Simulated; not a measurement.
Sr2Nb2O7 (Cmc2_1), computed twice by G0W0.

```
Sr Nb O
1.0
     1.96650  -13.36300    0.00000
     1.96650   13.36300    0.00000
     0.00000    0.00000    5.68300
Sr Nb O
4 4 14
Cartesian
  1.9665 -1.3948 3.0410
  1.9665 1.3948 0.1995
  1.9665 5.6537 2.7707
  1.9665 -5.6537 5.6122
  1.9665 9.0695 2.9273
  1.9665 -9.0695 0.0858
  1.9665 -11.8510 3.0400
  1.9665 11.8510 0.1985
  1.9665 10.8629 1.8841
  1.9665 -10.8629 4.7256
  1.9665 7.9624 1.4674
  1.9665 -7.9624 4.3089
  1.9665 -1.2645 0.3304
  1.9665 1.2645 3.1719
  1.9665 -13.2035 1.6062
  1.9665 13.2035 4.4477
  1.9665 -10.4904 1.8024
  1.9665 10.4904 4.6439
  1.9665 4.0039 0.2344
  1.9665 -4.0039 3.0759
  1.9665 -7.6840 1.3345
  1.9665 7.6840 4.1760
```

Geometry: measured cell, ions relaxed with LDA. The runs that relaxed it are not among those shown. PAW set soft_2, made with PBE.

The first (start LDA, 4×4×2 mesh, 414 empty bands, screening to 72 eV, plasmon pole; 1 × NVIDIA GB200 (shared by 2 runs) with 24 threads of Arm Neoverse V2, shared host) gave, on its mesh: starting gap 2.65 eV, G0W0 gap 4.31 eV, RPA ε∞ (mean) 4.76, 34 s.

**Question.** The second changes files from default PAW to hard PAW and frequency model from plasmon pole to contour deformation. What does it give?

It gave: starting gap 2.65 eV, G0W0 gap 4.27 eV, RPA ε∞ (mean) 4.76, 66 s. The G0W0 gap moves by −0.04 eV, −0.004 eV from the start and −0.04 eV from the correction. Σc changes by −0.04 eV at the valence top and −0.07 eV at the conduction bottom, and Σx − Vxc between them by −0.003 eV.

Limits: not at the basis limit; no spin-orbit coupling; coarse k mesh.

[Paths, hosts, dates, memory and timing lines, banners, echoed tables and standing remarks are left out of the program output.]

[Logs are printed without paths, hosts, clocks, repeated set-up lines and the standing remarks that a program may print on its own settings, such as how far it seeks lower states.]

[Runs of the session that timed out or met a known fault of the program may be left out.]

[Cells called generated may have been cut or substituted from an entry of the Crystallography Open Database or the Materials Project.]

[Hosts, paths, dates, database ids (printed as entryN), source tags and the programs' standing remarks are cut or masked in the printed files.]
